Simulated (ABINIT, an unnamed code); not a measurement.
# Nb (Im-3m): electron-phonon coupling, part 4 of 7

Wanted: the coupling constant λ of Nb (Im-3m) at ambient pressure.

ABINIT 10.8.3; DFT PBE, scalar-relativistic, plane waves, PseudoDojo norm-conserving pseudopotentials.

So far. Step 7 (Dispersion): All branches are real along the path. Step 8 (Sums over the zone): At 300 K the heat capacity has reached 96 % of the Dulong-Petit value. The relaxed cell has a = 3.311 Å (conventional setting).

The database entry behind the starting cell differs from later determinations by our own check (about 0.8 % long, hydrogen-cycled sample), so it need not match the best structure at ambient conditions.

### 10. Electron-phonon sums

The double-delta sum over the Fermi surface is done by tetrahedra, which need no width.

The input, eph.abi:

```
# electron-phonon driver
optdriver 7
eph_task 1
getwfk_filepath "nscfo_WFK"
getddb_filepath "all_DDB"
getdvdb_filepath "all_DVDB"
ddb_ngqpt 6 6 6
eph_intmeth 2
eph_fsewin 0.15
symdynmat 0
dipdip 0
dipquad 0
quadquad 0
ph_ngqpt 18 18 18
ph_nqshift 1
ph_qshift 0.0 0.0 0.0
ph_intmeth 1
ph_smear 3.0 meV
ph_ndivsm 8
ph_nqpath 6
ph_qpath 
    0.0 0.0 0.0
    0.5 -0.5 0.5
    0.0 0.0 0.5
    0.0 0.0 0.0
    0.25 0.25 0.25
    0.5 -0.5 0.5
prtphdos 0

# basis, mesh and filling
ecut 37.0
ngkpt 24 24 24
nshiftk 1
shiftk 0.0 0.0 0.0
istwfk *1
occopt 7
tsmear 0.01
nband 12
nstep 100
diemac 1000000.0
prtebands 0
prtgsr 0

# cell and atoms
acell 5.418348829 5.418348829 5.418348829
rprim 
    -0.5773502692 0.5773502692 0.5773502692
    0.5773502692 -0.5773502692 0.5773502692
    0.5773502692 0.5773502692 -0.5773502692
ntypat 1
znucl 41
natom 1
typat 1
xred 
    0.0 0.0 0.0
pp_dirpath "./pseudo"
pseudos "Nb.upf"
```

Command:

```sh
$ mrgdv merge all_DVDB dfpt_gammao_POT1 dfpt_qo_DS10_POT1 dfpt_qo_DS10_POT3 dfpt_qo_DS11_POT1 dfpt_qo_DS11_POT3 dfpt_qo_DS12_POT1 dfpt_qo_DS12_POT2 dfpt_qo_DS12_POT3 dfpt_qo_DS13_POT1 dfpt_qo_DS14_POT1 dfpt_qo_DS14_POT3 dfpt_qo_DS15_POT1 dfpt_qo_DS1_POT1 dfpt_qo_DS1_POT2 dfpt_qo_DS2_POT1 dfpt_qo_DS2_POT2 dfpt_qo_DS3_POT1 dfpt_qo_DS3_POT2 dfpt_qo_DS4_POT1 dfpt_qo_DS4_POT3 dfpt_qo_DS5_POT1 dfpt_qo_DS5_POT2 dfpt_qo_DS5_POT3 dfpt_qo_DS6_POT1 dfpt_qo_DS6_POT3 dfpt_qo_DS7_POT1 dfpt_qo_DS8_POT1 dfpt_qo_DS8_POT2 dfpt_qo_DS9_POT1
$ OMP_NUM_THREADS=1 mpirun -n 16 abinit eph.abi > eph.log
```

eph.abo, the main output file:

```text
[banners, grids, parts of the stress and lines that vanish by symmetry left out]
- input  file    -> eph.abi
- output file    -> eph.abo
- root for input  files -> ephi
- root for output files -> epho

 Symmetries : space group Im -3 m (#229); Bravais cI (body-center cubic)
================================================================================
 Values of the parameters that define the memory need of the present run
     intxc =       0    ionmov =       0      iscf =       7    lmnmax =       6
     lnmax =       6     mgfft =      30  mpssoang =       3    mqgrid =    3001
     natom =       1  nloc_mem =       1    nspden =       1   nspinor =       1
    nsppol =       1      nsym =      48    n1xccc =    2501    ntypat =       1
    occopt =       7   xclevel =       2
-    mband =          12        mffmem =           1         mkmem =          26
       mpw =        1337          nfft =       27000          nkpt =         413
================================================================================
================================================================================

--------------------------------------------------------------------------------
------------- Echo of variables that govern the present computation ------------
--------------------------------------------------------------------------------
-
- outvars: echo of selected default values
-   iomode0 =  0 , fftalg0 =312 , wfoptalg0 =  0
-
- outvars: echo of global parameters not present in the input file
-  max_nthreads =    1
-
 -outvars: echo values of preprocessed input variables --------
            acell      5.4183488290E+00  5.4183488290E+00  5.4183488290E+00 Bohr
              amu      9.29063800E+01
        ddb_ngqpt        6    6    6
           dipdip           0
          dipquad           0
             ecut      3.70000000E+01 Hartree
       eph_fsewin      1.50000000E-01 Hartree
-          fftalg         312
           istwfk        1    0    0    0    0    0    0    0    0    0
                         0    0    1    0    0    0    0    0    0    0
                         0    0    0    0    0    0    0    0    0    0
                         0    0    0    0    0    0    0    0    0    0
                         0    0    0    0    0    0    0    0    0    0
                       outvar_i_n : Printing only first  50 k-points.
              ixc     -101130
              kpt      0.00000000E+00  0.00000000E+00  0.00000000E+00
                       4.16666667E-02  0.00000000E+00  0.00000000E+00
                       8.33333333E-02  0.00000000E+00  0.00000000E+00
                       1.25000000E-01  0.00000000E+00  0.00000000E+00
                       [...]
                       outvar_i_n : Printing only first  50 k-points.
         kptrlatt       24    0    0      0   24    0      0    0   24
          kptrlen      1.30040372E+02
P           mkmem          26
            natom           1
            nband          12
            ngfft          30      30      30
             nkpt         413
            nstep         100
             nsym          48
           ntypat           1
              occ      2.000000  2.000000  2.000000  2.000000  2.000000  2.000000
                       1.000000  0.000000  0.000000  0.000000  0.000000  0.000000
                       2.000000  2.000000  2.000000  2.000000  2.000000  2.000000
                       1.000000  0.000000  0.000000  0.000000  0.000000  0.000000
                       [...]
                       prtocc : prtvol=0, do not print more k-points.
           occopt           7
        optdriver           7
       ph_intmeth        1
        ph_ndivsm           8
         ph_ngqpt       18   18   18
        ph_nqpath           6
         ph_smear      1.10247967E-04 Hartree
        prtebands           0
           prtgsr           0
         prtphdos           0
         quadquad           0
            rprim     -5.7735026920E-01  5.7735026920E-01  5.7735026920E-01
                       5.7735026920E-01 -5.7735026920E-01  5.7735026920E-01
                       5.7735026920E-01  5.7735026920E-01 -5.7735026920E-01
          spgroup         229
        symdynmat        0
           symrel      1  0  0   0  1  0   0  0  1      -1  0  0   0 -1  0   0  0 -1
                      -1 -1 -1   0  0  1   0  1  0       1  1  1   0  0 -1   0 -1  0
                       0  1  0   1  0  0  -1 -1 -1       0 -1  0  -1  0  0   1  1  1
                       0  0  1  -1 -1 -1   1  0  0       0  0 -1   1  1  1  -1  0  0
                       [...]
            typat      1
              wtk        0.00007    0.00087    0.00087    0.00087    0.00087    0.00087
                         0.00087    0.00087    0.00087    0.00087    0.00087    0.00087
                         0.00043    0.00174    0.00347    0.00347    0.00347    0.00347
                         0.00347    0.00347    0.00347    0.00347    0.00347    0.00347
                       [...]
                       outvars : Printing only first  50 k-points.
            znucl       41.00000

================================================================================

 chkinp: Checking input parameters for consistency.

================================================================================
== DATASET  1 ==================================================================
-   mpi_nproc: 16, omp_nthreads: 1 (-1 if OMP is not activated)

--- !DatasetInfo
iteration_state: {dtset: 1, }
dimensions: {natom: 1, nkpt: 413, mband: 12, nsppol: 1, nspinor: 1, nspden: 1, mpw: 1337, }
cutoff_energies: {ecut:  37.0, pawecutdg:  -1.0, }
electrons: {nelect:   1.30000000E+01, charge:   0.00000000E+00, occopt:   7.00000000E+00, tsmear:   1.00000000E-02, }
meta: {optdriver: 7, eph_task: 1, }
...

 mkfilename: getwfk from: nscfo_WFK

 mkfilename: getddb from: all_DDB

 mkfilename: getdvdb from: all_DVDB

- Reading GS states from WFK file: nscfo_WFK
- Reading DDB from file: all_DDB
- Reading DVDB from file: all_DVDB

  ==== Info on the Cryst% object ====
 Real(R)+Recip(G) space primitive vectors, cartesian coordinates (Bohr,Bohr^-1):
 R(1)= -3.1282852  3.1282852  3.1282852  G(1)=  0.0000000  0.1598320  0.1598320
 R(2)=  3.1282852 -3.1282852  3.1282852  G(2)=  0.1598320  0.0000000  0.1598320
 R(3)=  3.1282852  3.1282852 -3.1282852  G(3)=  0.1598320  0.1598320  0.0000000
 Unit cell volume ucvol=  1.2245570E+02 bohr^3
 Angles (23,13,12)=  1.09471221E+02  1.09471221E+02  1.09471221E+02 degrees
 Time-reversal symmetry is present
 Reduced atomic positions [iatom, xred, symbol]:
    1)    0.0000000  0.0000000  0.0000000  Nb

 DDB file with 16 blocks has been read.
- Cannot find dielectric tensor and Born effective charges in DDB file: all_DDB
 Values initialized with zeros.
- Cannot find quadrupole tensor in DDB file: all_DDB
 Values initialized with zeros.
       Homogeneous q point set in the B.Z.
 Grid q points  :      216
 greater than 80, so only write 20 of them
  1)   0.00000000E+00  0.00000000E+00  0.00000000E+00
  2)   1.66666667E-01  0.00000000E+00  0.00000000E+00
  3)   3.33333333E-01  0.00000000E+00  0.00000000E+00
  4)   5.00000000E-01  0.00000000E+00  0.00000000E+00
  5)  -3.33333333E-01  0.00000000E+00  0.00000000E+00
  6)  -1.66666667E-01  0.00000000E+00  0.00000000E+00
  7)   0.00000000E+00  1.66666667E-01  0.00000000E+00
  8)   1.66666667E-01  1.66666667E-01  0.00000000E+00
  9)   3.33333333E-01  1.66666667E-01  0.00000000E+00
 10)   5.00000000E-01  1.66666667E-01  0.00000000E+00
 11)  -3.33333333E-01  1.66666667E-01  0.00000000E+00
 12)  -1.66666667E-01  1.66666667E-01  0.00000000E+00
 13)   0.00000000E+00  3.33333333E-01  0.00000000E+00
 14)   1.66666667E-01  3.33333333E-01  0.00000000E+00
 15)   3.33333333E-01  3.33333333E-01  0.00000000E+00
 16)   5.00000000E-01  3.33333333E-01  0.00000000E+00
 17)  -3.33333333E-01  3.33333333E-01  0.00000000E+00
 18)  -1.66666667E-01  3.33333333E-01  0.00000000E+00
 19)   0.00000000E+00  5.00000000E-01  0.00000000E+00
 20)   1.66666667E-01  5.00000000E-01  0.00000000E+00

 The interatomic forces have been obtained

--- Pseudopotential description ------------------------------------------------
- pspini: atom type   1  psp file is ./pseudo/Nb.upf

   2.04165821E+02                                ecore*ucvol(ha*bohr**3)
--------------------------------------------------------------------------------

 Linear tetrahedron method.
 Mesh step:  10.0 (meV) with npts: 7973
 From emin: -44.0 to emax:  35.7 (eV)
 Number of k-points in the IBZ: 413
 Fermi level:   1.43302296E+01 (eV)
 Total electron DOS at Fermi level in states/eV:   1.58010647E+00
 Total number of electrons at eF:   13.0

- Writing electron DOS to file: epho_EDOS

 ==== Fermi surface info ====
 FS integration done with tetrahedron method
 Total number of k-points in the full mesh: 13824
 For spin: 1
    Number of BZ k-points close to the Fermi surface: 13824 [100.0 %]
    Maximum number of bands crossing the Fermi level: 6
    min band: 5
    Max band: 10

 q-point =    0.000000E+00    0.000000E+00    0.000000E+00
 Mode number    Frequency (Ha)  Linewidth (Ha)  Lambda(q,n)
    1        0.000000E+00    0.000000E+00    0.000000E+00
    2        0.000000E+00    0.000000E+00    0.000000E+00
    3        0.000000E+00    0.000000E+00    0.000000E+00

 q-point =    1.666667E-01    0.000000E+00    0.000000E+00
 Mode number    Frequency (Ha)  Linewidth (Ha)  Lambda(q,n)
    1        1.953780E-04    4.937770E-06    9.576189E-01
    2        2.852683E-04    4.275646E-06    3.889625E-01
    3        4.779212E-04    1.511637E-05    4.899458E-01

 q-point =    3.333333E-01    0.000000E+00    0.000000E+00
 Mode number    Frequency (Ha)  Linewidth (Ha)  Lambda(q,n)
    1        5.260398E-04    6.055956E-06    1.620163E-01
    2        5.552259E-04    6.578447E-06    1.579782E-01
    3        7.348970E-04    3.305144E-05    4.530546E-01

 q-point =    5.000000E-01    0.000000E+00    0.000000E+00
 Mode number    Frequency (Ha)  Linewidth (Ha)  Lambda(q,n)
    1        6.467411E-04    4.093594E-05    7.245310E-01
    2        7.851081E-04    3.264299E-05    3.920524E-01
    3        8.469276E-04    6.794033E-05    7.012101E-01

 q-point =    1.666667E-01    1.666667E-01    0.000000E+00
 Mode number    Frequency (Ha)  Linewidth (Ha)  Lambda(q,n)
    1        3.572081E-04    1.280723E-05    7.430635E-01
    2        4.647180E-04    8.583713E-06    2.942451E-01
[...]
q-point =    3.333333E-01    1.666667E-01    0.000000E+00
 Mode number    Frequency (Ha)  Linewidth (Ha)  Lambda(q,n)
[...]
q-point =    3.333333E-01    3.333333E-01    0.000000E+00
 Mode number    Frequency (Ha)  Linewidth (Ha)  Lambda(q,n)
[...]
q-point =    1.666667E-01    1.666667E-01    1.666667E-01
 Mode number    Frequency (Ha)  Linewidth (Ha)  Lambda(q,n)
[...]
q-point =    3.333333E-01    1.666667E-01    1.666667E-01
 Mode number    Frequency (Ha)  Linewidth (Ha)  Lambda(q,n)
[...]
q-point =   -1.666667E-01    1.666667E-01    1.666667E-01
 Mode number    Frequency (Ha)  Linewidth (Ha)  Lambda(q,n)
[...]
q-point =   -3.333333E-01    3.333333E-01    1.666667E-01
 Mode number    Frequency (Ha)  Linewidth (Ha)  Lambda(q,n)
[...]
q-point =    5.000000E-01    5.000000E-01    1.666667E-01
 Mode number    Frequency (Ha)  Linewidth (Ha)  Lambda(q,n)
[...]
q-point =   -3.333333E-01    5.000000E-01    1.666667E-01
 Mode number    Frequency (Ha)  Linewidth (Ha)  Lambda(q,n)
[...]
q-point =   -3.333333E-01    3.333333E-01    3.333333E-01
 Mode number    Frequency (Ha)  Linewidth (Ha)  Lambda(q,n)
[...]
3        8.477668E-04    3.101855E-05    3.195080E-01

 q-point =    5.000000E-01    5.000000E-01    3.333333E-01
 Mode number    Frequency (Ha)  Linewidth (Ha)  Lambda(q,n)
    1        8.005387E-04    2.290827E-05    2.646309E-01
    2        9.319740E-04    1.448719E-05    1.234781E-01
    3        9.417302E-04    2.775531E-05    2.316894E-01

 q-point =    5.000000E-01    5.000000E-01    5.000000E-01
 Mode number    Frequency (Ha)  Linewidth (Ha)  Lambda(q,n)
    1        9.981673E-04    1.638073E-05    1.217138E-01
    2        9.981673E-04    1.638096E-05    1.217155E-01
    3        9.981673E-04    1.458894E-05    1.084002E-01

 lambda=   1.0321

== END DATASET(S) ==============================================================
================================================================================

 -outvars: echo values of variables after computation
            acell      5.4183488290E+00  5.4183488290E+00  5.4183488290E+00 Bohr
           etotal      0.0000000000E+00
            fcart      0.0000000000E+00  0.0000000000E+00  0.0000000000E+00
           strten      0.0000000000E+00  0.0000000000E+00  0.0000000000E+00
================================================================================
```

Numbers from this step:

- electron-phonon coupling constant: 1.032
- density of states at the Fermi level: 1.580 states/eV/cell
- logarithmic mean frequency weighted by the coupling: 178.1 K

Couplings of single modes at the solved wavevectors; frequencies and widths converted from Hartree. Mode couplings, the first 40 of 45 rows:

```
        q (fractions)  mode  frequency (cm⁻¹)  lambda  linewidth (GHz)
           0.1667 0 0     1              42.9  0.9576            32.49
           0.1667 0 0     2              62.6   0.389            28.13
           0.1667 0 0     3             104.9  0.4899            99.46
           0.3333 0 0     1             115.5   0.162            39.85
           0.3333 0 0     2             121.9   0.158            43.28
           0.3333 0 0     3             161.3  0.4531            217.5
              0.5 0 0     1             141.9  0.7245            269.4
              0.5 0 0     2             172.3  0.3921            214.8
              0.5 0 0     3             185.9  0.7012              447
      0.1667 0.1667 0     1              78.4  0.7431            84.27
      0.1667 0.1667 0     2               102  0.2942            56.48
      0.1667 0.1667 0     3             162.1  0.2996            145.2
      0.3333 0.1667 0     1               136  0.3466            118.3
      0.3333 0.1667 0     2             139.1  0.3128            111.6
      0.3333 0.1667 0     3             193.4  0.1899            131.1
      0.3333 0.3333 0     1             124.5  0.4521            129.4
      0.3333 0.3333 0     2             171.9  0.2333            127.2
      0.3333 0.3333 0     3             171.9  0.2341            127.6
 0.1667 0.1667 0.1667     1             123.5  0.3239            91.15
 0.1667 0.1667 0.1667     2             123.5  0.3211            90.35
 0.1667 0.1667 0.1667     3             192.7  0.1401            95.98
 0.3333 0.1667 0.1667     1             151.2  0.2981            125.8
 0.3333 0.1667 0.1667     2             159.8  0.3033            142.9
 0.3333 0.1667 0.1667     3             177.9  0.1909            111.5
-0.1667 0.1667 0.1667     1              56.6   1.081            63.96
-0.1667 0.1667 0.1667     2              56.6   1.082            64.05
-0.1667 0.1667 0.1667     3             159.9  0.1564            73.77
-0.3333 0.3333 0.1667     1               123  0.4535            126.5
-0.3333 0.3333 0.1667     2             127.1   0.325            96.86
-0.3333 0.3333 0.1667     3             188.1  0.2385            155.7
       0.5 0.5 0.1667     1             142.3  0.3209            119.9
       0.5 0.5 0.1667     2             180.2  0.1629            97.67
       0.5 0.5 0.1667     3             188.4  0.6218              407
   -0.3333 0.5 0.1667     1             145.7  0.3669            143.7
   -0.3333 0.5 0.1667     2             166.3  0.2429            123.9
   -0.3333 0.5 0.1667     3             194.5  0.2149              150
-0.3333 0.3333 0.3333     1             173.3  0.3024            167.5
-0.3333 0.3333 0.3333     2             173.3  0.3023            167.5
-0.3333 0.3333 0.3333     3             186.1  0.3195            204.1
       0.5 0.5 0.3333     1             175.7  0.2646            150.7
```

ω_log is not in the output file: it is worked out here from the mode couplings with the weights of the stars. The run also writes an interpolated α²F; it is smeared by 3 meV, which distorts soft spectra, and is not used here.

λ sums to 1.0 on the q mesh, where the acoustic modes at Γ count as zero; the strongest single coupling, 1.1, is that of mode 2 at q = (-0.1667 0.1667 0.1667) (the Gaussian sums give totals of 1.1 and 0.95).

[end of part 4 of 7]

[Host names and launcher messages were left out of these logs when they were recorded.]

[Logs are printed without paths, hosts, clocks, repeated set-up lines and the standing remarks that a program may print on its own settings, such as how far it seeks lower states.]

[Hosts, paths, dates, database ids (printed as entryN), source tags and the programs' standing remarks are cut or masked in the printed files.]
